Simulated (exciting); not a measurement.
# Electron–core-hole interaction in the S K spectrum of BaS

Wanted: the near-edge spectrum and the bound core excitons at the S K edge of BaS.

Method: X-ray absorption, core-level Bethe-Salpeter equation, exchange and statically screened direct term, Tamm-Dancoff, all-electron LAPW+lo PBE, in exciting sodium.

Report form: the programs' logs are mostly left out.

## Step 1: Set-up

The structure is cubic, space group Fm-3m (No. 225). Conventional cell: a = 6.388 Å, b = 6.388 Å, c = 6.388 Å, α = 90.00°, β = 90.00°, γ = 90.00°. Nearest to Ba lie 6 S at 3.19 Å. Nearest to S lie 6 Ba at 3.19 Å. Farther neighbours and most contacts between anions are not listed.

As a file:

```cif
data_structure
_symmetry_space_group_name_H-M 'Fm-3m'
_symmetry_Int_Tables_number 225
_cell_length_a 6.3875
_cell_length_b 6.3875
_cell_length_c 6.3875
_cell_angle_alpha 90.000
_cell_angle_beta 90.000
_cell_angle_gamma 90.000
_cell_volume 260.61
loop_
_atom_site_label
_atom_site_type_symbol
_atom_site_symmetry_multiplicity
_atom_site_Wyckoff_symbol
_atom_site_fract_x
_atom_site_fract_y
_atom_site_fract_z
_atom_site_occupancy
Ba1 Ba 4 a 0.00000 0.00000 0.00000 1
S1 S 4 b 0.50000 0.00000 0.00000 1
```

Differences between curves are given as r.m.s. difference over r.m.s. height.

## Step 2: Ground state

The species files are the program's own, with muffin-tin radii set in the input.

Contents of input.xml:

```
<input>
  <title>BaS</title>
  <structure speciespath="." autormt="false" epslat="1.0e-5">
    <crystal>
      <basevect>0.0000000000 6.0353128094 6.0353128094</basevect>
      <basevect>6.0353128094 0.0000000000 6.0353128094</basevect>
      <basevect>6.0353128094 6.0353128094 0.0000000000</basevect>
    </crystal>
    <species speciesfile="Ba.xml" rmt="2.464">
      <atom coord="0.0000000000 0.0000000000 0.0000000000"/>
    </species>
    <species speciesfile="S.xml" rmt="2.300">
      <atom coord="0.5000000000 0.5000000000 0.5000000000"/>
    </species>
  </structure>
  <groundstate do="fromscratch" xctype="GGA_PBE" ngridk="4 4 4" rgkmax="7" gmaxvr="14" nempty="8" swidth="0.001" maxscl="100" epsengy="1e-5"/>
</input>
```

Started as:

```sh
$ OMP_NUM_THREADS=1 mpirun -n 2 exciting
```

Wall time 22 s (2 MPI ranks of Arm Neoverse V1, shared host).

The warnings file holds hints only, no warning.

The mesh shows a gap of 2.20 eV. Core levels (Dirac, from the valence top):

```
atom  level  energy (eV)
   S  1s1/2      -2397.0
   S  2s1/2       -203.1
   S  2p1/2       -148.7
   S  2p3/2       -147.5
```

## Step 3: A richer basis for the empty states

Each species file gets more local orbitals, built from u and its energy derivative at 0.15 Ha and u at 0.9 Ha.

input.xml is that of step 2.

Contents of SPECIES.xml, added lines:

```
<lo l="L">  <!-- L = 0, 1, 2, and 3 from Cs on -->
  <wf matchingOrder="0" trialEnergy="0.1500" searchE="false"/>
  <wf matchingOrder="1" trialEnergy="0.1500" searchE="false"/>
  <wf matchingOrder="0" trialEnergy="0.9000" searchE="false"/>
</lo>
```

Started as:

```sh
$ OMP_NUM_THREADS=1 mpirun -n 2 exciting
```

Elapsed: 20 s, on 2 MPI ranks.

Against the first ground state the total energy moves by -6 meV an atom and the gap by 0.00 eV.

## Step 4: Screening, kernels and BSE for S atom 2

The absorber has 6 Ba at 3.19 Å (octahedral, site symmetry m-3m).

input.xml: that of step 3 with these lines changed.

```diff
@@ -15,3 +15,20 @@
   </structure>
-  <groundstate do="fromscratch" xctype="GGA_PBE" ngridk="4 4 4" rgkmax="7" gmaxvr="14" nempty="8" swidth="0.001" maxscl="100" epsengy="1e-5"/>
+  <groundstate do="skip" xctype="GGA_PBE" ngridk="4 4 4" rgkmax="7" gmaxvr="14" nempty="8" swidth="0.001" maxscl="100" epsengy="1e-5"/>
+  <xs xstype="BSE" ngridk="4 4 4" ngridq="4 4 4" vkloff="0.097 0.273 0.493" rgkmax="7" nempty="40" gqmax="3" lmaxapwwf="5" lmaxemat="2" broad="0.01654" tevout="true">
+    <energywindow intv="87.725 89.342" points="439"/>
+    <screening screentype="full" nempty="61"/>
+    <BSE xas="true" xasspecies="2" xasatom="1" xasedge="K" bsetype="singlet" nstlxas="1 36"/>
+    <qpointset>
+      <qpoint>0 0 0</qpoint>
+    </qpointset>
+    <plan>
+      <doonly task="xsgeneigvec"/>
+      <doonly task="writepmatxs"/>
+      <doonly task="scrgeneigvec"/>
+      <doonly task="scrwritepmat"/>
+      <doonly task="screen"/>
+      <doonly task="scrcoulint"/>
+      <doonly task="exccoulint"/>
+    </plan>
+  </xs>
 </input>
```

Contents of input.xml for the last start (plan only):

```
  <plan>
    <doonly task="bse"/>
  </plan>
```

Started as:

```sh
$ OMP_NUM_THREADS=1 mpirun -n 2 exciting
$ OMP_NUM_THREADS=2 exciting
```

Elapsed: 26 min, on 2 MPI ranks.

Wall time by task: xsgeneigvec 6.3 s, writepmatxs 11 s, scrgeneigvec 4.1 s, scrwritepmat 2.9 s, screen 85 s, scrcoulint 7 min, exccoulint 15 min, bse 81 s.

The S K spectrum of S atom 2 (energy from the Kohn–Sham onset, core level to the lowest empty state found on the meshes used, 2399.13 eV; the ground-state mesh sets it, and the shifted mesh has its lowest transition 0.16 eV above it; Im ε scaled to the maximum of the singlet run; cut below the end of the band set):

```
E (eV)  Im ε
  -4.0  0.02
  -3.5  0.03
  -3.0  0.03
  -2.5  0.04
  -2.0  0.05
  -1.5  0.07
  -1.0  0.11
  -0.5  0.19
   0.0  0.39
   0.5  0.68
   1.0  0.90
   1.5  0.96
   2.0  1.00
   2.5  0.96
   3.0  0.88
   3.5  0.81
   4.0  0.73
   4.5  0.74
   5.0  0.87
   5.5  0.78
   6.0  0.62
   6.5  0.56
   7.0  0.53
   7.5  0.43
   8.0  0.38
   8.5  0.31
   9.0  0.31
   9.5  0.26
  10.0  0.22
  10.5  0.26
  11.0  0.35
  11.5  0.39
  12.0  0.37
  12.5  0.32
  13.0  0.30
  13.5  0.31
  14.0  0.33
  14.5  0.36
  15.0  0.35
  15.5  0.34
  16.0  0.32
  16.5  0.30
  17.0  0.29
  17.5  0.31
  18.0  0.31
  18.5  0.30
  19.0  0.30
  19.5  0.32
  20.0  0.38
  20.5  0.47
  21.0  0.43
  21.5  0.39
  22.0  0.42
  22.5  0.39
  23.0  0.32
```

Maxima (height): 2.0 eV (1.00), 5.1 eV (0.88), 11.6 eV (0.39), 14.5 eV (0.36), 17.8 eV (0.31), 20.6 eV (0.47) and 22.1 eV (0.42).

The Hamiltonian has 4608 rows. The lowest groups of eigenvalues and the brightest ones, on the scale above (the program counts from the shifted mesh's onset, 0.16 eV higher). Core spinors bring spin-forbidden partners, so dark means forbidden by spin or by symmetry, and the shifted mesh splits states that symmetry would keep together:

```
energy (eV)  states within 10 meV  relative strength
     -0.392                     2              0.021
     -0.249                     4              0.070
     -0.114                     2             0.0014
     -0.012                     2               0.31
      0.075                     2               0.17
      0.109                     2              0.024
      0.859                     2               0.75
      1.766                     4               0.78
      2.072                     4               1.00
      2.357                     4               0.81
      4.745                     4               0.99
      5.213                     2               0.83
     20.312                     6               0.82
```

## Step 5: Independent particles

input.xml: that of step 4 with these lines changed.

```diff
@@ -19,3 +19,3 @@
     <screening screentype="full" nempty="61"/>
-    <BSE xas="true" xasspecies="2" xasatom="1" xasedge="K" bsetype="singlet" nstlxas="1 36"/>
+    <BSE xas="true" xasspecies="2" xasatom="1" xasedge="K" bsetype="IP" nstlxas="1 36"/>
     <qpointset>
@@ -24,9 +24,3 @@
     <plan>
-      <doonly task="xsgeneigvec"/>
-      <doonly task="writepmatxs"/>
-      <doonly task="scrgeneigvec"/>
-      <doonly task="scrwritepmat"/>
-      <doonly task="screen"/>
-      <doonly task="scrcoulint"/>
-      <doonly task="exccoulint"/>
+      <doonly task="bse"/>
     </plan>
```

Started as:

```sh
$ OMP_NUM_THREADS=2 exciting
```

Elapsed: 3 s, on 2 threads.

Maxima (height): 3.7 eV (0.59), 6.5 eV (0.77), 7.9 eV (0.71), 9.6 eV (0.48) and 21.5 eV (0.53); 3 lower ones aren't listed. The spectrum differs from the singlet run by 54 % r.m.s. The highest maximum lies at 6.5 eV (0.77), against 2.0 eV (1.00).

## Step 6: Exchange alone

input.xml: that of step 5 with these lines changed.

```diff
@@ -19,3 +19,3 @@
     <screening screentype="full" nempty="61"/>
-    <BSE xas="true" xasspecies="2" xasatom="1" xasedge="K" bsetype="IP" nstlxas="1 36"/>
+    <BSE xas="true" xasspecies="2" xasatom="1" xasedge="K" bsetype="RPA" nstlxas="1 36"/>
     <qpointset>
```

Started as:

```sh
$ OMP_NUM_THREADS=2 exciting
```

It took 81 s on 2 threads.

Maxima (height): 3.7 eV (0.59), 6.5 eV (0.77), 7.9 eV (0.71), 9.6 eV (0.48) and 21.5 eV (0.53); 3 lower ones aren't listed. The spectrum is that of the independent-particle run within 1 %.

## Step 7: Direct term alone

input.xml: that of step 6 with these lines changed.

```diff
@@ -19,3 +19,3 @@
     <screening screentype="full" nempty="61"/>
-    <BSE xas="true" xasspecies="2" xasatom="1" xasedge="K" bsetype="RPA" nstlxas="1 36"/>
+    <BSE xas="true" xasspecies="2" xasatom="1" xasedge="K" bsetype="triplet" nstlxas="1 36"/>
     <qpointset>
```

Started as:

```sh
$ OMP_NUM_THREADS=2 exciting
```

It took 81 s on 2 threads.

Maxima (height): 2.0 eV (1.00), 5.1 eV (0.88), 11.6 eV (0.39), 20.6 eV (0.47) and 22.1 eV (0.42); 2 lower ones aren't listed. The spectrum is that of the singlet run within 1 %.

## Step 8: Local-field cutoff

Changed against the first singlet run: cutoff of the kernels (bohr⁻¹) from 3 to 2.

input.xml: that of step 7 with these lines changed.

```diff
@@ -16,6 +16,6 @@
   <groundstate do="skip" xctype="GGA_PBE" ngridk="4 4 4" rgkmax="7" gmaxvr="14" nempty="8" swidth="0.001" maxscl="100" epsengy="1e-5"/>
-  <xs xstype="BSE" ngridk="4 4 4" ngridq="4 4 4" vkloff="0.097 0.273 0.493" rgkmax="7" nempty="40" gqmax="3" lmaxapwwf="5" lmaxemat="2" broad="0.01654" tevout="true">
+  <xs xstype="BSE" ngridk="4 4 4" ngridq="4 4 4" vkloff="0.097 0.273 0.493" rgkmax="7" nempty="40" gqmax="2" lmaxapwwf="5" lmaxemat="2" broad="0.01654" tevout="true">
     <energywindow intv="87.725 89.342" points="439"/>
     <screening screentype="full" nempty="61"/>
-    <BSE xas="true" xasspecies="2" xasatom="1" xasedge="K" bsetype="triplet" nstlxas="1 36"/>
+    <BSE xas="true" xasspecies="2" xasatom="1" xasedge="K" bsetype="singlet" nstlxas="1 36"/>
     <qpointset>
@@ -24,3 +24,6 @@
     <plan>
-      <doonly task="bse"/>
+      <doonly task="xsgeneigvec"/>
+      <doonly task="screen"/>
+      <doonly task="scrcoulint"/>
+      <doonly task="exccoulint"/>
     </plan>
```

Contents of input.xml for the last start (plan only):

```
  <plan>
    <doonly task="bse"/>
  </plan>
```

Started as:

```sh
$ OMP_NUM_THREADS=1 mpirun -n 2 exciting
$ OMP_NUM_THREADS=2 exciting
```

The job ended after 13 min (2 MPI ranks).

These settings are cheaper. Against the singlet run the r.m.s. difference is 7 %. The highest maximum lies at 2.0 eV (0.92), against 2.0 eV (1.00). The kernels miss the short-range part of the Coulomb interaction, its components above their cutoff.

```
E (eV)  first run  this run
  -4.0       0.02      0.02
  -3.0       0.03      0.03
  -2.0       0.05      0.05
  -1.0       0.11      0.10
   0.0       0.39      0.38
   1.0       0.90      0.86
   2.0       1.00      0.92
   3.0       0.88      0.80
   4.0       0.73      0.67
   5.0       0.87      0.82
   6.0       0.62      0.60
   7.0       0.53      0.53
   8.0       0.38      0.38
   9.0       0.31      0.31
  10.0       0.22      0.21
  11.0       0.35      0.32
  12.0       0.37      0.36
  13.0       0.30      0.29
  14.0       0.33      0.31
  15.0       0.35      0.35
  16.0       0.32      0.32
  17.0       0.29      0.30
  18.0       0.31      0.32
  19.0       0.30      0.31
  20.0       0.38      0.38
  21.0       0.43      0.48
  22.0       0.42      0.48
  23.0       0.32      0.41
```

## Step 9: A changed run

In this try the input is made faulty on purpose, to show what that does.

input.xml: that of step 8 with these lines changed.

```diff
@@ -16,3 +16,3 @@
   <groundstate do="skip" xctype="GGA_PBE" ngridk="4 4 4" rgkmax="7" gmaxvr="14" nempty="8" swidth="0.001" maxscl="100" epsengy="1e-5"/>
-  <xs xstype="BSE" ngridk="4 4 4" ngridq="4 4 4" vkloff="0.097 0.273 0.493" rgkmax="7" nempty="40" gqmax="2" lmaxapwwf="5" lmaxemat="2" broad="0.01654" tevout="true">
+  <xs xstype="BSE" ngridk="2 2 2" ngridq="2 2 2" vkloff="0 0 0" rgkmax="7" nempty="40" gqmax="3" lmaxapwwf="5" lmaxemat="2" broad="0.01654" tevout="true">
     <energywindow intv="87.725 89.342" points="439"/>
@@ -25,2 +25,5 @@
       <doonly task="xsgeneigvec"/>
+      <doonly task="writepmatxs"/>
+      <doonly task="scrgeneigvec"/>
+      <doonly task="scrwritepmat"/>
       <doonly task="screen"/>
```

Contents of input.xml for the last start (plan only):

```
  <plan>
    <doonly task="bse"/>
  </plan>
```

Run time: 2.5 min. Hardware: 2 MPI ranks.

The input has a fault: a coarse mesh through the zone centre samples only symmetric points. In all it changes the k mesh from 4×4×4 to 2×2×2 and mesh offset from shifted to 0 0 0. Against the singlet run the r.m.s. difference is 64 %. The highest maximum lies at 2.4 eV (1.93), against 2.0 eV (1.00). The first bright state moves from -0.25 to 2.44 eV. The lowest bare transition of this run lies at 0.00 eV, against 0.16. A coarse mesh samples few band energies, and it inflates the long-range part of the attraction. Symmetric points repeat the same band energies.

```
E (eV)  first run  this run
  -4.0       0.02      0.02
  -3.0       0.03      0.02
  -2.0       0.05      0.03
  -1.0       0.11      0.05
   0.0       0.39      0.08
   1.0       0.90      0.20
   2.0       1.00      1.00
   3.0       0.88      0.87
   4.0       0.73      0.54
   5.0       0.87      1.36
   6.0       0.62      0.97
   7.0       0.53      0.43
   8.0       0.38      0.56
   9.0       0.31      0.16
  10.0       0.22      0.20
  11.0       0.35      0.48
  12.0       0.37      0.11
  13.0       0.30      0.08
  14.0       0.33      0.08
  15.0       0.35      0.13
  16.0       0.32      0.28
  17.0       0.29      0.87
  18.0       0.31      1.08
  19.0       0.30      0.44
  20.0       0.38      0.61
  21.0       0.43      0.30
  22.0       0.42      0.08
  23.0       0.32      0.04
```

## Step 10: The levels of theory side by side

```
      level  curve passes 0.15 (eV)  highest maximum (eV)  its height
         IP                     1.1                   6.5        0.77
        RPA                     1.1                   6.5        0.77
direct only                    -0.7                   2.0        1.00
    singlet                    -0.7                   2.0        1.00
```

```
E (eV)    IP   RPA  direct only  singlet
  -4.0  0.01  0.01         0.02     0.02
  -3.0  0.01  0.01         0.03     0.03
  -2.0  0.02  0.02         0.05     0.05
  -1.0  0.03  0.03         0.11     0.11
   0.0  0.05  0.05         0.39     0.39
   1.0  0.14  0.14         0.91     0.90
   2.0  0.28  0.28         1.00     1.00
   3.0  0.48  0.48         0.88     0.88
   4.0  0.59  0.59         0.73     0.73
   5.0  0.47  0.47         0.87     0.87
   6.0  0.69  0.68         0.62     0.62
   7.0  0.67  0.67         0.53     0.53
   8.0  0.70  0.70         0.38     0.38
   9.0  0.49  0.49         0.31     0.31
  10.0  0.45  0.45         0.21     0.22
  11.0  0.27  0.27         0.35     0.35
  12.0  0.38  0.38         0.37     0.37
  13.0  0.39  0.39         0.30     0.30
  14.0  0.35  0.35         0.33     0.33
  15.0  0.36  0.36         0.35     0.35
  16.0  0.39  0.39         0.32     0.32
  17.0  0.38  0.38         0.29     0.29
  18.0  0.37  0.37         0.31     0.31
  19.0  0.35  0.35         0.30     0.30
  20.0  0.33  0.33         0.38     0.38
  21.0  0.46  0.46         0.43     0.43
  22.0  0.51  0.51         0.42     0.42
  23.0  0.68  0.68         0.32     0.32
```

## Step 11: What came out

```json
{
 "absorber and edge": "S K, atom 2",
 "surroundings": "6 Ba at 3.19 Å (octahedral, site symmetry m-3m)",
 "first bright state": "-0.25 eV from the Kohn–Sham onset, on this mesh",
 "highest maximum": "2.0 eV",
 "cost of the BSE run": "26 min on 2 MPI ranks of Arm Neoverse V1, shared host; the last task ran on as many threads"
}
```

What this shows: Is a core exciton bound? Undecided on this mesh: the first bright state (over 5 % of the brightest) lies at -0.25 eV from the Kohn–Sham onset and at -0.41 eV from the lowest bare transition of its own mesh; weaker or dark states reach down to -0.39 eV. Exchange alone changes the independent-particle spectrum by 0.1 % r.m.s. Leaving exchange out of the full kernel changes the spectrum by 0.1 % r.m.s. A mesh of 64 points doesn't converge binding energies, and fine structure above the first lines is partly noise of the mesh. The kernel cutoff is low for a compact core orbital, so the effect of exchange is a lower bound. The zero comes from the unshifted 4×4×4 ground-state mesh; it is exact only where the band minimum lies on that mesh. The Kohn–Sham onset, 2399 eV, is no photon energy (tabulated edge of the element: 2472 eV): the scale needs a rigid shift. Bands and screening come from semilocal DFT, whose small gap overscreens. Vibrations and energy-dependent lifetimes are left out. The structure is a published determination, not relaxed.

[Logs are printed without paths, hosts, clocks, repeated set-up lines and the standing remarks that a program may print on its own settings, such as how far it seeks lower states.]

[Hosts, paths, dates, database ids (printed as entryN), source tags and the programs' standing remarks are cut or masked in the printed files.]
